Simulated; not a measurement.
Consider CaCoS3, space group Pm-3m.

The structure is cubic, space group Pm-3m (No. 221). Conventional cell: a = 4.485 Å, b = 4.485 Å, c = 4.485 Å, α = 90.00°, β = 90.00°, γ = 90.00°. Ca has 12 S at 3.17 Å nearest. Nearest to Co lie 6 S at 2.24 Å. S has 2 Co at 2.24 Å and 4 Ca at 3.17 Å nearest. Relaxed from a cell built as: invented: SrFeO3 (Pm-3m) with S for O, Ca for Sr, Co for Fe. Farther neighbours and most contacts between anions are not listed.

```yaml
crystal:
  lattice:
    - [4.48461, 0.00000, 0.00000]
    - [0.00000, 4.48461, 0.00000]
    - [0.00000, 0.00000, 4.48461]
  atoms:
    - { symbol: Ca, position: [0.00000, 0.00000, 0.00000] }
    - { symbol: Co, position: [0.50000, 0.50000, 0.50000] }
    - { symbol: S, position: [0.00000, 0.50000, 0.50000] }
    - { symbol: S, position: [0.50000, 0.00000, 0.50000] }
    - { symbol: S, position: [0.50000, 0.50000, 0.00000] }
```

Computed with an electronic-structure code: PBEsol with U = 3.5 eV on Co d; plane-wave spin-polarised DFT, collinear, default PAW files, self-consistent single point. Run with cutoff 420 eV, 6×6×6 k-mesh, Fermi-Dirac occupations, smearing width 0.05 eV, initial order ferro +, supercell matrix ([1, 0, 0], [0, 1, 0], [0, 0, 1]), start orbitals atoms, starting moments 0 3 0 0 0 μB. The run is spin-polarised. Functional: PBEsol with U = 3.5 eV on Co d. This state has no gap, for one spin at least. The compound is invented; its stability against other structures was not tested.

Question: What does the calculation give for the site moment?

The site moments add up to 1.71 μB, near the cell's 1.77 μB; the rest lies between the atoms. Symmetry leaves 3 kinds of site among the 5 atoms, and equivalent atoms carry values of equal size. Of the site moment by atom, the largest in size is 1.78 μB, on Co2.

Site moment by atom:

```tsv
atom	site moment (μB)
Ca1	0.01
Co2	1.78
S3	-0.02
S4	-0.02
S5	-0.02
```

Run time: 4.3 min on 2 threads of Arm Neoverse V2, shared host (SCF, PBEsol+U, spin-polarised, CaCoS3, 5 atoms, k-mesh 6×6×6, cutoff 420 eV).

[Logs and program files are shortened in this print: banners, set-up blocks, solver, clock and traceback lines can be left out without a mark of their own.]

[Logs are printed without paths, hosts, clocks, repeated set-up lines and the standing remarks that a program may print on its own settings, such as how far it seeks lower states.]

[Hosts, paths, dates, database ids (printed as entryN), source tags and the programs' standing remarks are cut or masked in the printed files.]

[Where a cell is said to come from a database of computed structures, the database is the Materials Project.]
